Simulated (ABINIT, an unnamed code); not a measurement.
# RbCl (Pm-3m): response to strain, field and displacements, part 3 of 3

How stiff is RbCl (Pm-3m), and how do its ions respond?

ABINIT 10.8.3; DFT LDA, scalar-relativistic, plane waves, PseudoDojo norm-conserving pseudopotentials.

So far. Step 5 (Zone-centre response): The acoustic modes at Γ come out as far as 0.5 cm⁻¹ from zero, where they should vanish, a small numerical error; the Born charges miss their sum rule by 0.0011 e, which is good. Step 6 (Zone-centre analysis): The rule moves no optical mode by more than 0.1 cm⁻¹.

## 8. Finite strains in the unnamed code

Finite strains of the cell give the same constants by another road.

This step: DFT LDA, scalar-relativistic, plane waves, PseudoDojo norm-conserving pseudopotentials (unnamed code).

input.yaml

```yaml
crystal:
  lattice:
    - [3.7854334439, 0.0, 0.0]
    - [0.0, 3.7854334439, 0.0]
    - [0.0, 0.0, 3.7854334439]
  atoms:
    - { symbol: Rb, position: [0.0, 0.0, 0.0] }
    - { symbol: Cl, position: [0.5, 0.5, 0.5] }
kpoints:
  mp_grid: { grid: [6, 6, 6] }
hamiltonian:
  xc: lda
  pseudopotentials: { kind: nc, accuracy: standard }
scf:
  occupations: { method: fixed }
output:
  forces: true
  stress: true
  eigenvalues: true
basis:
  ecutwfc: 653.073
elastic:
  mode: relaxed_ion
```

Command:

```
$ dft run input.yaml --threads 2 --pin off --max-ram 4096MiB --backend cpu --events-out ev --progress --plain --runs-dir out
```

Output:

```text
Warning: basis.ecutwfc = 653.073 eV is below the records' recommended 761.918815 eV, and the density's cutoff is lower with it unless basis.ecutrho_ratio is high enough to keep the records' density cutoff: compare with a run at a higher cutoff
Engine: dft, aarch64-unknown-linux-gnu
Pseudopotentials: kind: nc
Pseudopotential: Rb, nc, valence charge 9, recommended cutoff 571.439111 eV (normal), Rb.nc.paw (PseudoDojo's, or run here from an input of PseudoDojo's; its table is named by hamiltonian.pseudopotentials.accuracy)
Pseudopotential: Cl, nc, valence charge 7, recommended cutoff 761.918815 eV (normal), Cl.nc.paw (PseudoDojo's, or run here from an input of PseudoDojo's; its table is named by hamiltonian.pseudopotentials.accuracy)
Functional definition: SPW92
  exchange = slater_x
  correlation = pw_c
Crystal: 2 atoms, lattice volume = 54.243 Å³
Basis set: ecut = 653.073 eV, 2103 PW (Γ)
Bands: 12, of which v1, the nominal top of the filled ones, is band 8 counted from 1 (7 counted from 0)
Symmetry: 48 space group operations
Space group: Pm-3m (ITA 221), of the structure as read, at distance tolerance 3.8e-5 Å
k-points: 20 of 216
Non-local potential: Rb, projectors of the file, l = 0: 2, l = 1: 2, l = 2: 2
Non-local potential: Cl, projectors of the file, l = 0: 2, l = 1: 2, l = 2: 2
Initial density: superposition of atomic densities (chi_scale 0.1, normalization cell, long waves kept (reshape's long-wave potential 0.00 eV rms))
Initial wavefunctions: pseudopotential atomic-orbital guess
Functional: x = slater, c = lda
SCF iter   1: F=—  HF=-1188.599736 eV  |F-HF|=—  |Δ(HF+E_count)|=         —  Δρ=4.43e-2  dr2=1.88e0  ethr=3.10e-3  ⟨swp⟩=5.2  Hψ=1423  notcnv=0  defer=15
preconditioner: auto → none  [insulator: Δε(μ)=3.747 eV  Ē_g=13.705 eV  n_scr=6 (ndim 8)  ℏωp=18.9 eV  f_vac=0.000  ε∞_Penn≈2.9]
SCF iter   2: F=—  HF=-1187.868260 eV  |F-HF|=—  |Δ(HF+E_count)|=   7.31e-1  Δρ=1.19e-2  dr2=1.01e-1  ethr=3.10e-3  ⟨swp⟩=3.1  Hψ=697  notcnv=0  defer=18
SCF iter   3: F=—  HF=-1187.839561 eV  |F-HF|=—  |Δ(HF+E_count)|=   2.87e-2  Δρ=3.67e-3  dr2=6.87e-3  ethr=6.29e-4  ⟨swp⟩=2.4  Hψ=397  notcnv=0  defer=34
SCF iter   4: F=—  HF=-1187.838835 eV  |F-HF|=—  |Δ(HF+E_count)|=   7.27e-4  Δρ=9.68e-4  dr2=3.34e-4  ethr=4.30e-5  ⟨swp⟩=2.5  Hψ=465  notcnv=0  defer=35
SCF iter   5: F=—  HF=-1187.838884 eV  |F-HF|=—  |Δ(HF+E_count)|=   4.96e-5  Δρ=5.53e-5  dr2=2.24e-6  ethr=2.09e-6  ⟨swp⟩=2.8  Hψ=384  notcnv=0  defer=35
SCF iter   6: F=—  HF=-1187.838884 eV  |F-HF|=—  |Δ(HF+E_count)|=   8.19e-8  Δρ=1.41e-5  dr2=6.30e-8  ethr=1.40e-8  ⟨swp⟩=2.3  Hψ=364  notcnv=0  defer=5
SCF iter   7: F=—  HF=-1187.838883 eV  |F-HF|=—  |Δ(HF+E_count)|=   1.78e-6  Δρ=5.49e-7  dr2=1.28e-10  ethr=3.94e-10  ⟨swp⟩=2.4  Hψ=383  notcnv=0  defer=2
SCF iter   8: F=—  HF=-1187.838883 eV  |F-HF|=—  |Δ(HF+E_count)|=  1.91e-11  Δρ=1.24e-7  dr2=1.39e-11  ethr=8.02e-13 (applied; sched 1.00e-12)  ⟨swp⟩=2.4  Hψ=392  notcnv=0  defer=2
SCF iter   9: F=-1187.838883 eV  HF=-1187.838883 eV  |F-HF|=4.55e-13  |Δ(HF+E_count)|=  5.00e-12  Δρ=9.06e-9  dr2=3.71e-14  ethr=1.00e-12  ⟨swp⟩=6.5  Hψ=1712  notcnv=0
SCF 1 converged in 9 iterations: F = -1187.838883 eV  dr2 = 3.71e-14
Crystal: 2 atoms, lattice volume = 54.026 Å³
Basis set: ecut = 653.073 eV, 2071 PW (Γ)
Symmetry: 16 space group operations
k-points: 40 of 216
Initial density: handed on by an earlier stage of this run
Initial wavefunctions: those handed on with the density
iter 1 solved again at ethr=3.14e-7 eV; its pass at ethr=3.10e-3 eV (dr2=5.02e-5 eV) is discarded
[...]
preconditioner: auto → none  [insulator: Δε(μ)=5.103 eV  Ē_g=13.970 eV  n_scr=6 (ndim 8)  ℏωp=18.9 eV  f_vac=0.000  ε∞_Penn≈2.8]
[...]
SCF 2 converged in 7 iterations: F = -1187.838778 eV  dr2 = 6.65e-14
Crystal: 2 atoms, lattice volume = 54.460 Å³
[...]
preconditioner: auto → none  [insulator: Δε(μ)=5.070 eV  Ē_g=13.949 eV  n_scr=6 (ndim 8)  ℏωp=18.8 eV  f_vac=0.000  ε∞_Penn≈2.8]
[...]
SCF 3 converged in 5 iterations: F = -1187.838757 eV  dr2 = 2.87e-14
Crystal: 2 atoms, lattice volume = 54.352 Å³
[...]
preconditioner: auto → none  [insulator: Δε(μ)=5.084 eV  Ē_g=13.956 eV  n_scr=6 (ndim 8)  ℏωp=18.8 eV  f_vac=0.000  ε∞_Penn≈2.8]
[...]
SCF 4 converged in 3 iterations: F = -1187.838846 eV  dr2 = 6.61e-14
Crystal: 2 atoms, lattice volume = 54.135 Å³
[...]
preconditioner: auto → none  [insulator: Δε(μ)=5.103 eV  Ē_g=13.968 eV  n_scr=6 (ndim 8)  ℏωp=18.9 eV  f_vac=0.000  ε∞_Penn≈2.8]
[...]
SCF 5 converged in 4 iterations: F = -1187.838877 eV  dr2 = 4.86e-15
Basis set: ecut = 653.073 eV, 2095 PW (Γ)
Symmetry: 8 space group operations
k-points: 52 of 216
[...]
preconditioner: auto → none  [insulator: Δε(μ)=5.098 eV  Ē_g=13.960 eV  n_scr=6 (ndim 8)  ℏωp=18.9 eV  f_vac=0.000  ε∞_Penn≈2.8]
[...]
SCF 6 converged in 7 iterations: F = -1187.838876 eV  dr2 = 1.72e-14
[...]
SCF iter   4: F=—  HF=-1187.838876 eV  |F-HF|=—  |Δ(HF+E_count)|=  4.34e-11  Δρ=3.55e-8  dr2=1.01e-13  ethr=1.00e-12  ⟨swp⟩=4.7  Hψ=2881  notcnv=0
SCF iter   5: F=-1187.838876 eV  HF=-1187.838876 eV  |F-HF|=2.27e-13  |Δ(HF+E_count)|=  2.27e-13  Δρ=4.35e-9  dr2=2.86e-15  ethr=1.00e-12  ⟨swp⟩=4.9  Hψ=2113  notcnv=0
SCF 7 converged in 5 iterations: F = -1187.838876 eV  dr2 = 2.86e-15
SCF iter   1: F=—  HF=-1187.838887 eV  |F-HF|=—  |Δ(HF+E_count)|=         —  Δρ=8.31e-7  dr2=2.30e-11  ethr=1.00e-12  ⟨swp⟩=7.2  Hψ=4203  notcnv=0  defer=66
preconditioner: auto → none  [insulator: Δε(μ)=5.098 eV  Ē_g=13.961 eV  n_scr=6 (ndim 8)  ℏωp=18.9 eV  f_vac=0.000  ε∞_Penn≈2.8]
SCF iter   2: F=—  HF=-1187.838887 eV  |F-HF|=—  |Δ(HF+E_count)|=  1.02e-10  Δρ=4.17e-7  dr2=5.70e-12  ethr=1.44e-13 (applied; sched 1.00e-12)  ⟨swp⟩=1.0  Hψ=1040  notcnv=0  defer=66
SCF iter   3: F=—  HF=-1187.838887 eV  |F-HF|=—  |Δ(HF+E_count)|=  3.41e-11  Δρ=1.56e-8  dr2=1.70e-13  ethr=3.56e-14 (applied; sched 1.00e-12)  ⟨swp⟩=2.0  Hψ=977  notcnv=0  defer=66
SCF iter   4: F=-1187.838887 eV  HF=-1187.838887 eV  |F-HF|=4.55e-13  |Δ(HF+E_count)|=    0.00e0  Δρ=2.34e-9  dr2=9.51e-16  ethr=1.00e-12  ⟨swp⟩=4.9  Hψ=2158  notcnv=0
SCF 8 converged in 4 iterations: F = -1187.838887 eV  dr2 = 9.51e-16
SCF iter   1: F=—  HF=-1187.838887 eV  |F-HF|=—  |Δ(HF+E_count)|=         —  Δρ=8.31e-7  dr2=2.30e-11  ethr=1.00e-12  ⟨swp⟩=7.0  Hψ=4249  notcnv=0  defer=63
SCF iter   2: F=—  HF=-1187.838887 eV  |F-HF|=—  |Δ(HF+E_count)|=  1.02e-10  Δρ=4.17e-7  dr2=5.69e-12  ethr=1.44e-13 (applied; sched 1.00e-12)  ⟨swp⟩=1.0  Hψ=1040  notcnv=0  defer=63
SCF iter   3: F=—  HF=-1187.838887 eV  |F-HF|=—  |Δ(HF+E_count)|=  3.46e-11  Δρ=1.64e-8  dr2=1.91e-13  ethr=3.56e-14 (applied; sched 1.00e-12)  ⟨swp⟩=2.0  Hψ=979  notcnv=0  defer=63
SCF iter   4: F=-1187.838887 eV  HF=-1187.838887 eV  |F-HF|=4.55e-13  |Δ(HF+E_count)|=  2.27e-13  Δρ=2.65e-9  dr2=1.17e-15  ethr=1.00e-12  ⟨swp⟩=5.0  Hψ=2159  notcnv=0
SCF 9 converged in 4 iterations: F = -1187.838887 eV  dr2 = 1.17e-15
SCF converged after 9 iterations
Free energy (F): -1187.838883 eV
Harris-Foulkes:  -1187.838883 eV  (|F-HF|=4.55e-13)
Internal energy: -1187.838883 eV  (E = F + TS)
E sigma→0 (E₀):  -1187.838883 eV
Fermi energy:    3.435969 eV
--- Per-component energies (eV) ---
  E_band       = -73.232104
  E_kinetic    = 351.174055
  E_local      = -518.650170  (includes V_loc(G=0)·N_el)
  E_nonlocal   = 28.980114
  E_hartree    = 158.579340
  E_xc         = -314.195384
  E_vxc        = -251.894784  (∫ρ·V_xc dr)
  E_ewald      = -893.726837
  E_smearing   = -0.000000  (= −TS)
  E_closure    = 0.000000  (closes the sum)
  Σ components = -1187.838883   (vs F -1187.838883, Δ=0.00e0)
--- Forces (eV/Å), atoms counted from 1 ---
  atom   1  Rb     0.00000000     0.00000000     0.00000000
  atom   2  Cl    -0.00000000     0.00000000     0.00000000
  max |Σ_I F_I| component: 1.38e-30 eV/Å
--- Stress (GPa, compression-positive) ---
        0.000008       0.000000       0.000000
        0.000000       0.000008       0.000000
        0.000000      -0.000000       0.000008
  P = ⅓ Tr σ = 0.0000 GPa (0.000 kbar)
--- Band table (eV; the first three rows and the last of 20) ---
  k-point 0: bands = [... 4 lower, -4.7417, 3.3628, 3.3628, 3.3628, 8.5341, 9.2412, 9.2412, 14.6408]
  k-point 1: bands = [... 4 lower, -4.7138, 2.7999, 3.3154, 3.3154, 9.2835, 9.4890, 9.9850, 14.4633]
  k-point 2: bands = [... 4 lower, -4.6568, 1.9198, 3.2159, 3.2159, 10.1777, 10.8320, 11.5249, 14.0505]
  k-point 19: bands = [... 4 lower, -5.1995, 1.8691, 1.8691, 1.8691, 13.3113, 13.3113, 13.3113, 13.5930]
--- Elastic constants: 2 strain directions × 4 members + reference (group order 48) ---
  dense FFT box of the reference and of every strained cell: 32×32×32
  strains applied: 11, 23; error gains: componentwise 1.00 (the most a stress slope's error grows in a printed constant), spectral 1.73 (1 for all six strains in a standard setting)
  C = ∂σ_k/∂η_j (tension-positive GPa; Voigt order 11 22 33 23 13 12):
        52.528     14.040     14.040     -0.000     -0.000     -0.000
        14.040     52.528     14.040     -0.000     -0.000     -0.000
        14.040     14.040     52.528     -0.000     -0.000     -0.000
        -0.000     -0.000     -0.000     13.334      0.000      0.000
         0.000     -0.000     -0.000      0.000     13.334      0.000
        -0.000     -0.000      0.000      0.000      0.000     13.334
  reference stress σ⁰ (GPa):     -0.000     -0.000     -0.000      0.000     -0.000     -0.000
  C* (energy form; C + prestress term) asymmetry max|C*_kj − C*_jk| = 1.776e-15 GPa — a small one proves nothing (zero by symmetry where the batch's group is 432, −43m or m−3m); a large one is finite-difference/SCF noise where every solve meets its electron count
  moduli (Voigt/Reuss/Hill, GPa): K = 26.87/26.87/26.87   G = 15.70/15.20/15.45   E = 38.89   ν = 0.259
  mechanically stable: yes (min eigenvalue of sym C = 13.33 GPa)
  strain η (Voigt 11):  stress-route row diagonal C_11 = 52.53 GPa, energy-path curvature d²(F+E_count+ΔE)/dδ²/Ω₀ = 52.60 GPa
    cells at ±δ against ±2δ: C11 52.54 and 52.56 GPa, apart by 0.05 % of the column's largest entry
         δ    σ_11 (GPa)             F (eV)   n_scf  n_hpsi   n_pw
    -4.000e-3      -0.2120       -1187.8387779       7    9958   2071   relax 0 steps, max|allowed force component| 6.16e-31 eV/Å
    -2.000e-3      -0.1054       -1187.8388772       4    7568   2103   relax 0 steps, max|allowed force component| 9.61e-31 eV/Å
     2.000e-3       0.1047       -1187.8388460       3    6854   2103   relax 0 steps, max|allowed force component| 8.87e-31 eV/Å
     4.000e-3       0.2085       -1187.8387565       5    8161   2103   relax 0 steps, max|allowed force component| 2.96e-31 eV/Å
  strain η (Voigt 23):  stress-route row diagonal C_44 = 13.33 GPa, energy-path curvature d²(F+E_count+ΔE)/dδ²/Ω₀ = 13.37 GPa
    cells at ±δ against ±2δ: C44 13.34 and 13.34 GPa, apart by 0.05 % of the column's largest entry
         δ    σ_23 (GPa)             F (eV)   n_scf  n_hpsi   n_pw
    -4.000e-3      -0.0534       -1187.8388757       7   12073   2095   relax 0 steps, max|allowed force component| 2.96e-31 eV/Å
    -2.000e-3      -0.0267       -1187.8388870       4    9331   2103   relax 0 steps, max|allowed force component| 9.86e-31 eV/Å
     2.000e-3       0.0267       -1187.8388870       4    9262   2103   relax 0 steps, max|allowed force component| 7.89e-31 eV/Å
     4.000e-3       0.0534       -1187.8388757       5   11755   2095   relax 0 steps, max|allowed force component| 3.94e-31 eV/Å
```

Elapsed: 17 s, on 2 threads of Arm Neoverse N1, shared host; peak memory 0.31 GiB; 33 s of CPU time.

Numbers from this step:

| Quantity | Value |
| --- | --- |
| pressure | 8.15e-6 GPa |

The Voigt bulk modulus by finite strains is 26.87 GPa.

## 9. Side by side

The two runs side by side. Further quantities:

```
 quantity  ABINIT  unnamed
C11 (GPa)   52.86   52.53
C12 (GPa)   14.18   14.04
C13 (GPa)   14.18   14.04
C22 (GPa)   52.86   52.53
C23 (GPa)   14.18   14.04
C33 (GPa)   52.86   52.53
C44 (GPa)   13.47   13.33
C55 (GPa)   13.47   13.33
C66 (GPa)   13.47   13.33
```

## 10. Outcome

| Quantity | Value |
| --- | --- |
| space group after relaxation | Pm-3m |
| volume per atom | 27.1 Å³ |
| highest optical zone-centre mode (no LO-TO term) | 120.1 cm⁻¹ |
| highest mode moved by the LO-TO term | 182.8 cm⁻¹ |
| mean high-frequency dielectric constant | 2.90 |
| largest Born charge in size (third of the trace) | 1.23 e |
| mean static dielectric constant | 6.72 |
| C11, C33, C44, C12 (relaxed ions) | 52.86, 52.86, 13.47, 14.18 GPa |
| imaginary optical modes at the zone centre (no q mesh in this session) | none |

What this shows: RbCl (Pm-3m) has a bulk modulus of 27.07 GPa (Voigt mean, relaxed ions). With an inversion centre the piezoelectric tensor vanishes by symmetry. At the LDA level the optical modes of RbCl (Pm-3m) at the zone centre (no LO-TO term) lie at 120 cm⁻¹. Along the directions run, the highest mode that the macroscopic field moves lies at 183 cm⁻¹. Lattice motion raises the mean dielectric constant from 2.902 to 6.722. Clamped and relaxed constants agree within 0.5 GPa. Strain response and finite strains agree within 0.6 % of the largest constant. The Born charge of Rb is 1.234 e against a formal charge of +1, somewhat above it. The Lyddane-Sachs-Teller relation holds: (ωLO/ωTO)² is 2.32 and ε₀/ε∞ is 2.32. These are harmonic frequencies at zero temperature: anharmonic shifts and linewidths and thermal expansion are left out. The unnamed code warns that the cutoff lies 14 % under the one recommended for these files. The structure comes from a database by way of an earlier relaxation and need not be the phase that is stable at ambient conditions.

[Host names and launcher messages were left out of these logs when they were recorded.]

[Logs are printed without paths, hosts, clocks, repeated set-up lines and the standing remarks that a program may print on its own settings, such as how far it seeks lower states.]

[Hosts, paths, dates, database ids (printed as entryN), source tags and the programs' standing remarks are cut or masked in the printed files.]
